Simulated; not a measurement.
**Debugging a many-body input for NaTaO3 (Pnma)**

Aim: the G0W0 gap of NaTaO3 (Pnma). The first input has a fault.

Main program and level: unnamed code; G0W0 on LDA, plane waves, PAW.

### Step 1. The structure

It takes space group Pnma (No. 62, orthorhombic). The conventional cell has a = 5.521 Å, b = 7.789 Å, c = 5.477 Å, α = 90.00°, β = 90.00°, γ = 90.00°. Nearest to Na lie 9 O at 2.42 to 2.94 Å. Ta has 6 O at 1.98 Å nearest. O has 2 Ta at 1.98 Å and 3 Na at 2.42 to 2.94 Å nearest. Nearest to O lie 2 Ta at 1.98 Å and 3 Na at 2.43 to 2.74 Å. Farther neighbours and most contacts between anions are not listed.

The cell and positions come from the Crystallography Open Database and are kept as given unless a step says otherwise. Spin-orbit coupling is left out unless a step names it. The default PAW set here is soft_2. Its files were made with PBE.

### Step 2. First try

Contents of input.yaml:

```yaml
crystal:
  lattice:
    - [5.5212, 0.0, 0.0]
    - [0.0, 7.789, 0.0]
    - [0.0, 0.0, 5.4768]
  atoms:
    - { symbol: Na, position: [0.518, 0.25, 0.0023] }
    - { symbol: Na, position: [0.482, 0.75, 0.9977] }
    - { symbol: Na, position: [0.982, 0.75, 0.5023] }
    - { symbol: Na, position: [0.018, 0.25, 0.4977] }
    - { symbol: Ta, position: [0.0, 0.0, 0.0] }
    - { symbol: Ta, position: [0.0, 0.5, 0.0] }
    - { symbol: Ta, position: [0.5, 0.0, 0.5] }
    - { symbol: Ta, position: [0.5, 0.5, 0.5] }
    - { symbol: O, position: [0.9899, 0.25, 0.9384] }
    - { symbol: O, position: [0.0101, 0.75, 0.0616] }
    - { symbol: O, position: [0.5101, 0.75, 0.4384] }
    - { symbol: O, position: [0.4899, 0.25, 0.5616] }
    - { symbol: O, position: [0.2845, 0.031, 0.2143] }
    - { symbol: O, position: [0.7155, 0.531, 0.7857] }
    - { symbol: O, position: [0.2155, 0.969, 0.7143] }
    - { symbol: O, position: [0.7845, 0.469, 0.2857] }
    - { symbol: O, position: [0.7155, 0.969, 0.7857] }
    - { symbol: O, position: [0.2845, 0.469, 0.2143] }
    - { symbol: O, position: [0.7845, 0.031, 0.2857] }
    - { symbol: O, position: [0.2155, 0.531, 0.7143] }
kpoints:
  mp_grid: { grid: [2, 2, 2] }
hamiltonian:
  xc: lda
scf:
  occupations: { method: fixed }
gw:
  n_empty_bands: 4
  ecut_chi: 40
  qp_bands: [v4, c4]
  qp_kpoints: band_edges
  screening: { model: contour_deformation }
```

Launch:

```sh
dft run input.yaml --threads 24 --pin off --max-ram 82944MiB --backend cuda --events-out ev --progress --plain --runs-dir out --devices 1 --max-vram 78GiB
```

Numbers of over 12 decimals in the logs are rounded to 6 here.

Log:

```text
GPUs: using 1 of 1 available (devices: 1).
Engine: dft, aarch64-unknown-linux-gnu
Pseudopotentials: kind: paw
Pseudopotential: Na, paw, valence charge 9, recommended cutoff 420 eV (normal), Na.paw
Pseudopotential: Ta, paw, valence charge 13, recommended cutoff 420 eV (normal), Ta.paw
Pseudopotential: O, paw, valence charge 6, recommended cutoff 420 eV (normal), O.paw
Functional definition: SPW92
  exchange = slater_x
  correlation = pw_c
[...]
Crystal: 20 atoms, lattice volume = 235.528 Å³
Basis set: ecut = 420 eV, 4555 PW (Γ)
Bands: 100, of which v1, the nominal top of the filled ones, is band 80 counted from 1 (79 counted from 0)
Symmetry: 8 space group operations
Space group: Pnma (ITA 62), of the structure as read, at distance tolerance 6.2e-5 Å
k-points: 8
Non-local potential: Na, projectors of the file, l = 0: 3, l = 1: 2, l = 2: 1
Non-local potential: Ta, projectors of the file, l = 0: 3, l = 1: 2, l = 2: 2, l = 3: 1
Non-local potential: O, projectors of the file, l = 0: 2, l = 1: 2, l = 2: 1
PAW form: soft (Blöchl's): semilocal exchange-correlation on the pseudo side does not see the compensation charge
PAW frozen core: Na, regenerated for the run's functional, and the local potential with it (the file was generated under x = pbe(κ = 0.804, μ = 0.219515), c = pbe(β = 0.066725))
PAW frozen core: Ta, regenerated for the run's functional, and the local potential with it (the file was generated under x = pbe(κ = 0.804, μ = 0.219515), c = pbe(β = 0.066725))
PAW frozen core: O, regenerated for the run's functional, and the local potential with it (the file was generated under x = pbe(κ = 0.804, μ = 0.219515), c = pbe(β = 0.066725))
PAW one-centre angular grid: Na, 110 points (default); XC on 64 Gauss nodes
PAW one-centre angular grid: Ta, 590 points (default); XC on 64 Gauss nodes
PAW one-centre angular grid: O, 110 points (default); XC on 64 Gauss nodes
Initial density: superposition of atomic densities (neutral atoms: chi_scale 0, normalization atom), corrected by the library's trained network
Initial wavefunctions: pseudopotential atomic-orbital guess
[...]
Functional: x = slater, c = lda
SCF iter   1: F=—  HF=-51284.005589 eV  |F-HF|=—  |Δ(HF+E_count)|=         —  Δρ=1.86e-2  dr2=7.44e-1  ethr=1.77e-3  ⟨swp⟩=4.6  Hψ=2744  notcnv=0  defer=134
preconditioner: auto → Resta (q_TF=auto, 2.558 Å⁻¹)  ε∞=4.1  [insulator: Δε(μ)=2.254 eV  Ē_g=15.074 eV  n_scr=62 (ndim 8)  ℏωp=26.5 eV  f_vac=0.021  ε∞_Penn≈4.1]
SCF iter   2: F=—  HF=-51283.823895 eV  |F-HF|=—  |Δ(HF+E_count)|=   1.82e-1  Δρ=5.86e-3  dr2=4.02e-2  ethr=4.65e-4  ⟨swp⟩=2.0  Hψ=1271  notcnv=0  defer=134
SCF iter   3: F=—  HF=-51283.812680 eV  |F-HF|=—  |Δ(HF+E_count)|=   1.12e-2  Δρ=2.12e-3  dr2=6.76e-3  ethr=2.52e-5  ⟨swp⟩=2.0  Hψ=1097  notcnv=0  defer=138
SCF iter   4: F=—  HF=-51283.810768 eV  |F-HF|=—  |Δ(HF+E_count)|=   1.91e-3  Δρ=5.42e-4  dr2=5.55e-4  ethr=4.22e-6  ⟨swp⟩=2.2  Hψ=1029  notcnv=0  defer=140
SCF iter   5: F=—  HF=-51283.810664 eV  |F-HF|=—  |Δ(HF+E_count)|=   1.04e-4  Δρ=2.17e-4  dr2=9.86e-5  ethr=3.47e-7  ⟨swp⟩=2.2  Hψ=1122  notcnv=0  defer=100
SCF iter   6: F=—  HF=-51283.810649 eV  |F-HF|=—  |Δ(HF+E_count)|=   1.57e-5  Δρ=7.96e-5  dr2=1.50e-5  ethr=6.16e-8  ⟨swp⟩=2.0  Hψ=1074  notcnv=0  defer=100
SCF iter   7: F=—  HF=-51283.810646 eV  |F-HF|=—  |Δ(HF+E_count)|=   2.16e-6  Δρ=1.83e-5  dr2=9.81e-7  ethr=9.40e-9  ⟨swp⟩=2.1  Hψ=1038  notcnv=0  defer=100
SCF iter   8: F=-51283.810646 eV  HF=-51283.810646 eV  |F-HF|=6.48e-9  |Δ(HF+E_count)|=   2.28e-7  Δρ=2.21e-6  dr2=1.58e-8  ethr=6.25e-11  ⟨swp⟩=10.9  Hψ=3271  notcnv=0
SCF 1 converged in 8 iterations: F = -51283.810646 eV  dr2 = 1.58e-8
[...]
NSCF: frozen V_eff on 8 k-points
[...]
SCF converged after 8 iterations
[...]
1    77      7.0684   -25.6056     3.6856   -20.4601  0.7146     5.4845     5.6085  root ?
     1    78      7.0684   -25.6056     3.6856   -20.4601  0.7146     5.4845     5.6085  root ?
     1    79      7.2104   -25.5550     3.6579   -20.5261  0.7142     5.7372     5.8394  root ?
     1    80      7.2104   -25.5550     3.6579   -20.5261  0.7142     5.7372     5.8394  root ?
     1    81     11.5365   -14.5195    -2.7788   -20.3236  0.7819    14.9039    14.5619  root ?
     1    82     11.5365   -14.5195    -2.7788   -20.3236  0.7819    14.9039    14.5619  root ?
     1    83     11.5655   -14.6885    -2.5683   -20.4261  0.7956    15.1012    14.7348  root ?
     1    84     11.5655   -14.6885    -2.5683   -20.4261  0.7956    15.1012    14.7348  root ?
     2    77      7.1071   -25.4153     3.6624   -20.4118  0.7120     5.6670     5.7659  root
     2    78      7.1071   -25.4153     3.6624   -20.4118  0.7120     5.6670     5.7659  root
     2    79      7.4640   -25.9292     3.6286   -20.8319  0.7212     5.8780     5.9954  root ?
     2    80      7.4640   -25.9292     3.6286   -20.8319  0.7212     5.8780     5.9954  root ?
     2    81     10.1837   -12.8632    -2.7206   -18.9125  0.7970    13.8681    13.5124  root ?
     2    82     10.1837   -12.8632    -2.7206   -18.9125  0.7970    13.8681    13.5124  root ?
     2    83     11.4555   -14.3898    -2.6917   -20.1301  0.7836    14.8336    14.5041  root ?
     2    84     11.4555   -14.3898    -2.6917   -20.1301  0.7836    14.8336    14.5041  root ?
[...]
5    79      7.4841   -25.8787     3.6281   -20.8867  0.7186     6.0242     6.1201  root
     5    80      7.4841   -25.8787     3.6281   -20.8867  0.7186     6.0242     6.1201  root
[...]
7    80      7.1045   -25.4871     3.6876   -20.4530  0.7111     5.6580     5.7581  root ?
     7    81     11.5375   -14.6029    -2.7616   -20.3941  0.7800    14.9030    14.5670  root ?
     7    82     11.5375   -14.6029    -2.7616   -20.3941  0.7800    14.9030    14.5670  root ?
     7    83     11.5375   -14.6029    -2.7616   -20.3941  0.7800    14.9030    14.5670  root ?
     7    84     11.5375   -14.6029    -2.7616   -20.3941  0.7800    14.9030    14.5670  root ?
```

Wall time 2.4 s (1 × NVIDIA GB200 (shared by 2 runs) with 24 threads of Arm Neoverse V2, shared host); peak memory 1.3 GiB; 6.7 s of CPU time.

**What went wrong?**

The run ended normally, though the input holds a fault or crude settings.

The fault: four empty bands in G0W0. The sums over empty states are cut off almost at the gap, so screening and correlation are far from complete.

It printed a gap of 7.02 eV, which is an artefact of the settings.

### Step 3. A better input

Now the one-shot GW correction: screening in the RPA, then the self-energy of the levels asked for.

Changes to input.yaml since step 2:

```diff
@@ -33,4 +33,4 @@
 gw:
-  n_empty_bands: 4
-  ecut_chi: 40
+  n_empty_bands: 456
+  ecut_chi: 90
   qp_bands: [v4, c4]
```

Log:

```text
GPUs: using 1 of 1 available (devices: 1).
[...]
Crystal: 20 atoms, lattice volume = 235.528 Å³
Basis set: ecut = 420 eV, 4555 PW (Γ)
Bands: 100, of which v1, the nominal top of the filled ones, is band 80 counted from 1 (79 counted from 0)
[... 1 set-up line as in the run before ...]
[...]
k-points: 8
[...]
SCF iter   1: F=—  HF=-51284.005589 eV  |F-HF|=—  |Δ(HF+E_count)|=         —  Δρ=1.86e-2  dr2=7.44e-1  ethr=1.77e-3  ⟨swp⟩=4.6  Hψ=2744  notcnv=0  defer=134
[...]
SCF iter   8: F=-51283.810646 eV  HF=-51283.810646 eV  |F-HF|=6.48e-9  |Δ(HF+E_count)|=   2.28e-7  Δρ=2.21e-6  dr2=1.58e-8  ethr=6.25e-11  ⟨swp⟩=10.9  Hψ=3271  notcnv=0
SCF 1 converged in 8 iterations: F = -51283.810646 eV  dr2 = 1.58e-8
[...]
NSCF: frozen V_eff on 8 k-points
[...]
SCF converged after 8 iterations
[...]
0    84     10.2408   -12.9687    -4.8020   -19.0141  0.7880    11.5116    11.4843  root
     1    77      7.0684   -25.6056     4.8841   -20.4601  0.7270     6.8055     6.8069  root
     1    78      7.0684   -25.6056     4.8841   -20.4601  0.7270     6.8055     6.8069  root
     1    79      7.2104   -25.5550     4.8058   -20.5261  0.7284     6.9863     6.9873  root
     1    80      7.2104   -25.5550     4.8058   -20.5261  0.7284     6.9863     6.9873  root
     1    81     11.5365   -14.5195    -4.5240   -20.3236  0.7708    12.8482    12.8167  root
     1    82     11.5365   -14.5195    -4.5240   -20.3236  0.7708    12.8482    12.8167  root
     1    83     11.5655   -14.6885    -4.4582   -20.4261  0.7694    12.8764    12.8450  root
[...]
7    81     11.5375   -14.6029    -4.5148   -20.3941  0.7692    12.8460    12.8138  root
     7    82     11.5375   -14.6029    -4.5148   -20.3941  0.7692    12.8460    12.8138  root
     7    83     11.5375   -14.6029    -4.5148   -20.3941  0.7692    12.8460    12.8138  root
     7    84     11.5375   -14.6029    -4.5148   -20.3941  0.7692    12.8460    12.8138  root
```

Run time: 4.7 s. Hardware: 1 × NVIDIA GB200 (shared by 2 runs) with 24 threads; peak memory 1.9 GiB; 13 s of CPU time.

Numbers from this step:

```yaml
bands_summed: 536
rpa_eps_infinity_on_this_mesh_eigenvalues: 5.661, 6.187, 6.473
plane_waves_in_the_screening_matrix: 477
q_points_in_the_mesh: 8
g0w0_gap_on_the_mesh: 3.935 eV
k_of_the_valence_top: 0, 0, 0
k_of_the_conduction_bottom: 0, 0, 0
starting_gap_on_the_mesh: 2.554 eV
z_at_the_valence_top: 0.7306
z_at_the_conduction_bottom: 0.7906
least_direct_g0w0_gap_on_the_computed_points: 3.935 eV
```

The gap on the mesh goes from 2.55 eV to 3.94 eV, a correction of +1.38 eV. Between the two edge states, bare exchange in place of the xc potential would open the gap by 10.74 eV, and correlation takes back 9.36 eV.

### Step 4. What came out

```yaml
first_try: converged after 2.4 s
better_run: G0W0 gap on the mesh 3.94 eV (2×2×2 mesh, 456 empty bands, screening to 90 eV)
```

What this shows: The second run differs in: empty bands and screening cutoff (eV). Bands and cutoff are finite, so the gap is not at the basis limit. The miss can reach some tenths of an eV and take either sign; the mesh is an error of its own. The 2×2×2 mesh is coarse for this cell (its supercell is 11 Å along the shortest edge). The RPA ε∞ on it, from the LDA start, is 5.66, 6.19 and 6.47; such meshes misread the long-range screening, most where the gap is narrow. The many-body steps are scalar-relativistic: spin-orbit coupling is not in them.

[Paths, hosts, dates, memory and timing lines, banners, echoed tables and standing remarks are left out of the program output.]

[Logs are printed without paths, hosts, clocks, repeated set-up lines and the standing remarks that a program may print on its own settings, such as how far it seeks lower states.]

[Runs of the session that timed out or met a known fault of the program may be left out.]

[Cells called generated may have been cut or substituted from an entry of the Crystallography Open Database or the Materials Project.]

[Hosts, paths, dates, database ids (printed as entryN), source tags and the programs' standing remarks are cut or masked in the printed files.]
